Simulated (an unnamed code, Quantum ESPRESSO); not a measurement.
# ErZn (Pm-3m): faulty phonon inputs

Wanted: the program's answer to mistakes in the inputs for ErZn (Pm-3m).

Program: Quantum ESPRESSO 7.5. Level of theory: DFT PBEsol, scalar-relativistic, plane waves, PseudoDojo norm-conserving, 4f in core pseudopotentials. Results are calculated unless marked as measured.

## 1. Set-up

It takes space group Pm-3m (No. 221, cubic). The conventional cell has a = 3.468 Å, b = 3.468 Å, c = 3.468 Å, α = 90.00°, β = 90.00°, γ = 90.00°. Nearest to Er lie 8 Zn at 3.00 Å. Nearest to Zn lie 8 Er at 3.00 Å. Farther neighbours are not listed.

As a file:

```
Er Zn
1.0
     3.46790    0.00000    0.00000
     0.00000    3.46790    0.00000
     0.00000    0.00000    3.46790
Er Zn
1 1
Direct
  0.00000 0.00000 0.00000
  0.50000 0.50000 0.50000
```

## 2. Self-consistent run for the response

The response is built on this ground state, so it is converged far tighter than an energy would need. Occupations are smeared.

Input file scf.in:

```
&control
   calculation = 'scf'
   prefix = 'x'
   outdir = './tmp'
   pseudo_dir = './pseudo'
   tprnfor = .true.
   tstress = .true.
/
&system
   ibrav = 1
   celldm(1) = 6.55338112
   nat = 2
   ntyp = 2
   ecutwfc = 76.0
   input_dft = 'pbesol'
   occupations = 'smearing'
   smearing = 'mv'
   degauss = 0.02
/
&electrons
   conv_thr = 1.0d-12
   mixing_beta = 0.7
   electron_maxstep = 100
/
ATOMIC_SPECIES
 Er    167.2590  Er.upf
 Zn     65.3800  Zn.upf
ATOMIC_POSITIONS crystal
 Er     0.000000000   0.000000000   0.000000000
 Zn     0.500000000   0.500000000   0.500000000
K_POINTS automatic
 10 10 10 0 0 0
```

The run is started by

```console
> OMP_NUM_THREADS=1 mpirun -n 4 pw.x -nk 4 -in scf.in > scf.out
```

The log of the run:

```text
[banners, grids, parts of the stress and lines that vanish by symmetry left out]
Program PWSCF v.7.5
     IMPORTANT: XC functional enforced from input :
     Exchange-correlation= PBESOL
                           (   1   4  10   8   0   0   0)
[...]
kinetic-energy cutoff     =      76.0000  Ry
     charge density cutoff     =     304.0000  Ry
     scf convergence threshold =      1.0E-12
[...]
Exchange-correlation= PBESOL
                           (   1   4  10   8   0   0   0)
[...]
48 Sym. Ops., with inversion, found
[...]
number of k points=    56  Marzari-Vanderbilt smearing, width (Ry)=  0.0200
[...]
End of self-consistent calculation
[...]
the Fermi energy is    12.8717 ev
!    total energy              =    -507.96800711 Ry
[...]
convergence has been achieved in  11 iterations
[...]
atom    1 type  1   force =     0.00000000    0.00000000    0.00000000
     atom    2 type  2   force =     0.00000000    0.00000000    0.00000000
     Total force =     0.000000     Total SCF correction =     0.000000
[...]
total   stress  (Ry/bohr**3)                   (kbar)     P=       -2.04
[...]
XML data file, charge density, pseudopotentials, collected wavefunctions

   JOB DONE.
```

The job ended after 15 s (4 MPI ranks of Arm Neoverse V2, shared host; 58 s of CPU time).

Read from the output:

```yaml
volume_per_atom: 20.85 Å³
pressure: -0.2040 GPa
gap_on_the_k_mesh: 0 eV
```

The cell stands at -0.20 GPa, close enough for stiff modes, while soft ones can move.

## 3. Linear response at Γ

At q = 0 one unit cell holds all displacements; symmetry groups them into irreducible representations that are solved one by one. With smeared occupations no response to a homogeneous field can be asked.

Input file ph.in:

```
phonons
&inputph
   prefix = 'x'
   outdir = './tmp'
   fildyn = 'g.dyn'
   tr2_ph = 1.0d-18
   alpha_mix(1) = 0.4
   nmix_ph = 8
/
0.000000000 0.000000000 0.000000000
```

The run is started by

```console
> OMP_NUM_THREADS=1 mpirun -n 4 ph.x -nk 4 -in ph.in > ph.out
```

The log of the run:

```text
[banners, grids, parts of the stress and lines that vanish by symmetry left out]
[banner, memory and clock lines left out]
Program PHONON v.7.5

     ./tmp/x.save/

     IMPORTANT: XC functional enforced from input :
     Exchange-correlation= PBESOL
                           (   1   4  10   8   0   0   0)
     Any further DFT definition will be discarded
     Please, verify this is what you really want

     G-vector sticks info

     Reading collected, re-writing distributed wavefunctions in ./tmp/

     Number and degeneracy of irreps per q-point
       N         xq(1)         xq(2)         xq(3)   N irreps
       1   0.000000000   0.000000000   0.000000000       2
        3   3

     Calculation of q =    0.0000000   0.0000000   0.0000000

     phonons

     bravais-lattice index     =            1
     lattice parameter (alat)  =       6.5534  a.u.
     unit-cell volume          =     281.4468 (a.u.)^3
     number of atoms/cell      =            2
     number of atomic types    =            2
     kinetic-energy cut-off    =      76.0000  Ry
     charge density cut-off    =     304.0000  Ry
     convergence threshold     =      1.0E-18
     beta                      =       0.4000
     number of iterations used =            8
     Exchange-correlation= PBESOL
                           (   1   4  10   8   0   0   0)

     celldm(1)=    6.55338  celldm(2)=    0.00000  celldm(3)=    0.00000
     celldm(4)=    0.00000  celldm(5)=    0.00000  celldm(6)=    0.00000

     crystal axes: (cart. coord. in units of alat)
               a(1) = (  1.0000  0.0000  0.0000 )
               a(2) = (  0.0000  1.0000  0.0000 )
               a(3) = (  0.0000  0.0000  1.0000 )

     reciprocal axes: (cart. coord. in units 2 pi/alat)
               b(1) = (  1.0000  0.0000  0.0000 )
               b(2) = (  0.0000  1.0000  0.0000 )
               b(3) = (  0.0000  0.0000  1.0000 )

     Atoms inside the unit cell:

     Cartesian axes

     site n.  atom      mass           positions (alat units)
        1  Er    167.2590   tau(    1) = (    0.00000    0.00000    0.00000  )
        2  Zn     65.3800   tau(    2) = (    0.50000    0.50000    0.50000  )

     Computing dynamical matrix for
                    q = (   0.0000000   0.0000000   0.0000000 )

     49 Sym.Ops. (with q -> -q+G )

     G cutoff =  330.7080  (  25269 G-vectors)     FFT grid: ( 40, 40, 40)

     number of k points=    56  Marzari-Vanderbilt smearing, width (Ry)=  0.0200
                       cart. coord. in units 2pi/alat
        k(    1) = (   0.0000000   0.0000000   0.0000000), wk =   0.0020000
        k(    2) = (   0.0000000   0.0000000   0.1000000), wk =   0.0120000
        k(    3) = (   0.0000000   0.0000000   0.2000000), wk =   0.0120000
        [... further k-points left out ...]

     PseudoPot. # 1 for Er read from file:
     ./pseudo/Er.upf
     Pseudo is Norm-conserving + core correction, Zval = 11.0
     Using radial grid of 1906 points,  7 beta functions with:
                l(1) =   0
                l(2) =   0
                l(3) =   1
                l(4) =   1
                l(5) =   2
                l(6) =   2
                l(7) =   3

     PseudoPot. # 2 for Zn read from file:
     ./pseudo/Zn.upf
     Pseudo is Norm-conserving + core correction, Zval = 20.0
     Using radial grid of 1312 points,  6 beta functions with:
                l(1) =   0
                l(2) =   0
                l(3) =   1
                l(4) =   1
                l(5) =   2
                l(6) =   2

     Mode symmetry, O_h (m-3m)  point group:

     Atomic displacements:
     There are    2 irreducible representations

     Representation     1      3 modes -  To be done

     Representation     2      3 modes -  To be done

     Alpha used in Ewald sum =   2.8000

     Representation #   1 modes #   1   2   3

     Self-consistent Calculation
      thresh= 1.000E-02 alpha_mix =  0.400 |ddv_scf|^2 =  1.784E-05
      thresh= 4.223E-04 alpha_mix =  0.400 |ddv_scf|^2 =  6.646E-07
      thresh= 8.152E-05 alpha_mix =  0.400 |ddv_scf|^2 =  4.454E-08
      thresh= 2.110E-05 alpha_mix =  0.400 |ddv_scf|^2 =  1.185E-09
      thresh= 3.442E-06 alpha_mix =  0.400 |ddv_scf|^2 =  1.733E-11
      thresh= 4.162E-07 alpha_mix =  0.400 |ddv_scf|^2 =  2.430E-12
      thresh= 1.559E-07 alpha_mix =  0.400 |ddv_scf|^2 =  3.119E-14
      thresh= 1.766E-08 alpha_mix =  0.400 |ddv_scf|^2 =  4.654E-16
      thresh= 2.157E-09 alpha_mix =  0.400 |ddv_scf|^2 =  7.502E-17
      thresh= 8.661E-10 alpha_mix =  0.400 |ddv_scf|^2 =  2.472E-19

     End of self-consistent calculation

     Convergence has been achieved

     Representation #   2 modes #   4   5   6

     Self-consistent Calculation
      thresh= 1.000E-02 alpha_mix =  0.400 |ddv_scf|^2 =  9.966E-07
      thresh= 9.983E-05 alpha_mix =  0.400 |ddv_scf|^2 =  4.637E-08
      thresh= 2.153E-05 alpha_mix =  0.400 |ddv_scf|^2 =  1.935E-09
      thresh= 4.399E-06 alpha_mix =  0.400 |ddv_scf|^2 =  8.696E-11
      thresh= 9.325E-07 alpha_mix =  0.400 |ddv_scf|^2 =  1.092E-12
      thresh= 1.045E-07 alpha_mix =  0.400 |ddv_scf|^2 =  1.787E-13
      thresh= 4.228E-08 alpha_mix =  0.400 |ddv_scf|^2 =  3.256E-15
      thresh= 5.706E-09 alpha_mix =  0.400 |ddv_scf|^2 =  1.868E-17
      thresh= 4.322E-10 alpha_mix =  0.400 |ddv_scf|^2 =  3.355E-18
      thresh= 1.832E-10 alpha_mix =  0.400 |ddv_scf|^2 =  4.921E-20

     End of self-consistent calculation

     Convergence has been achieved

     Number of q in the star =    1
     List of q in the star:
          1   0.000000000   0.000000000   0.000000000

     Diagonalizing the dynamical matrix

     q = (    0.000000000   0.000000000   0.000000000 )

 **************************************************************************
     freq (    1) =      -0.595299 [THz] =     -19.857049 [cm-1]
     freq (    2) =      -0.595299 [THz] =     -19.857049 [cm-1]
     freq (    3) =      -0.595299 [THz] =     -19.857049 [cm-1]
     freq (    4) =       4.172492 [THz] =     139.179367 [cm-1]
     freq (    5) =       4.172492 [THz] =     139.179367 [cm-1]
     freq (    6) =       4.172492 [THz] =     139.179367 [cm-1]
 **************************************************************************

     Mode symmetry, O_h (m-3m)  point group:

     freq (   1-   3) =        -19.9  [cm-1]   --> T_1u G_15  G_4- I
     freq (   4-   6) =        139.2  [cm-1]   --> T_1u G_15  G_4- I
```

Elapsed: 4.3 min, on 4 MPI ranks; 17 min of CPU time.

Read from the output:

```yaml
largest_acoustic_frequency_at_the_zone_centre_before_the_sum_rule: -19.86 cm⁻¹
highest_optical_zone_centre_mode_no_lo_to_term: 139.2 cm⁻¹
lowest_optical_zone_centre_mode: 139.2 cm⁻¹
```

The acoustic modes at Γ come out as far as 19.9 cm⁻¹ from zero, where they should vanish, a sizeable error of basis and grid or of the response kernel of this functional.

## 4. Ground state: a cutoff typed in eV

scf.in, as its differences from that of step 2:

```diff
@@ -13,3 +13,3 @@
    ntyp = 2
-   ecutwfc = 76.0
+   ecutwfc = 1034
    input_dft = 'pbesol'
@@ -20,5 +20,5 @@
 &electrons
-   conv_thr = 1.0d-12
+   conv_thr = 1.0d-10
    mixing_beta = 0.7
-   electron_maxstep = 100
+   electron_maxstep = 60
 /
```

The run is started by

```console
> OMP_NUM_THREADS=1 mpirun -n 4 pw.x -nk 4 -in scf.in > scf.out
```

The log of the run:

```text
[banners, grids, parts of the stress and lines that vanish by symmetry left out]
[banner, memory and clock lines left out]
Program PWSCF v.7.5

     IMPORTANT: XC functional enforced from input :
     Exchange-correlation= PBESOL
                           (   1   4  10   8   0   0   0)
     Any further DFT definition will be discarded
     Please, verify this is what you really want

     G-vector sticks info

     bravais-lattice index     =            1
     lattice parameter (alat)  =       6.5534  a.u.
     unit-cell volume          =     281.4468 (a.u.)^3
     number of atoms/cell      =            2
     number of atomic types    =            2
     number of electrons       =        31.00
     number of Kohn-Sham states=           20
     kinetic-energy cutoff     =    1034.0000  Ry
     charge density cutoff     =    4136.0000  Ry
     scf convergence threshold =      1.0E-10
     mixing beta               =       0.7000
     number of iterations used =            8  plain     mixing
     Exchange-correlation= PBESOL
                           (   1   4  10   8   0   0   0)

     celldm(1)=   6.553381  celldm(2)=   0.000000  celldm(3)=   0.000000
     celldm(4)=   0.000000  celldm(5)=   0.000000  celldm(6)=   0.000000

     crystal axes: (cart. coord. in units of alat)
               a(1) = (   1.000000   0.000000   0.000000 )
               a(2) = (   0.000000   1.000000   0.000000 )
               a(3) = (   0.000000   0.000000   1.000000 )

     reciprocal axes: (cart. coord. in units 2 pi/alat)
               b(1) = (  1.000000  0.000000  0.000000 )
               b(2) = (  0.000000  1.000000  0.000000 )
               b(3) = (  0.000000  0.000000  1.000000 )

     PseudoPot. # 1 for Er read from file:
     ./pseudo/Er.upf
     Pseudo is Norm-conserving + core correction, Zval = 11.0

     PseudoPot. # 2 for Zn read from file:
     ./pseudo/Zn.upf
     Pseudo is Norm-conserving + core correction, Zval = 20.0

     atomic species   valence    mass     pseudopotential
     Er               11.00   167.25900     Er( 1.00)
     Zn               20.00    65.38000     Zn( 1.00)

     48 Sym. Ops., with inversion, found

   Cartesian axes

     site n.     atom                  positions (alat units)
         1        Er     tau(   1) = (   0.0000000   0.0000000   0.0000000  )
         2        Zn     tau(   2) = (   0.5000000   0.5000000   0.5000000  )

     number of k points=    56  Marzari-Vanderbilt smearing, width (Ry)=  0.0200
                       cart. coord. in units 2pi/alat
        k(    1) = (   0.0000000   0.0000000   0.0000000), wk =   0.0020000
        k(    2) = (   0.0000000   0.0000000   0.1000000), wk =   0.0120000
        k(    3) = (   0.0000000   0.0000000   0.2000000), wk =   0.0120000
        [... further k-points left out ...]

     Dense  grid:  1263983 G-vectors     FFT dimensions: ( 135, 135, 135)

     Initial potential from superposition of free atoms

     starting charge      30.9960, renormalised to      31.0000
     Starting wfcs are   20 randomized atomic wfcs

     per-process dynamical memory:  1309.3 Mb

     Self-consistent Calculation

     iteration #  1     ecut=  1034.00 Ry     beta= 0.70
     Davidson diagonalization with overlap
```

Wall time 90 s (4 MPI ranks).

The run was cut off at its time limit.

The fault: a cutoff typed in eV.

pw.x reads Rydberg, so the basis is 13.6 times higher in energy and about 50 times larger than meant.

## 5. Outcome

```
A cutoff typed in eV (pw.x) : cut off at the time limit
```

With a cutoff typed in eV the run met its time limit without a result.

[Host names and launcher messages were left out of these logs when they were recorded.]

[Logs are printed without paths, hosts, clocks, repeated set-up lines and the standing remarks that a program may print on its own settings, such as how far it seeks lower states.]

[Hosts, paths, dates, database ids (printed as entryN), source tags and the programs' standing remarks are cut or masked in the printed files.]
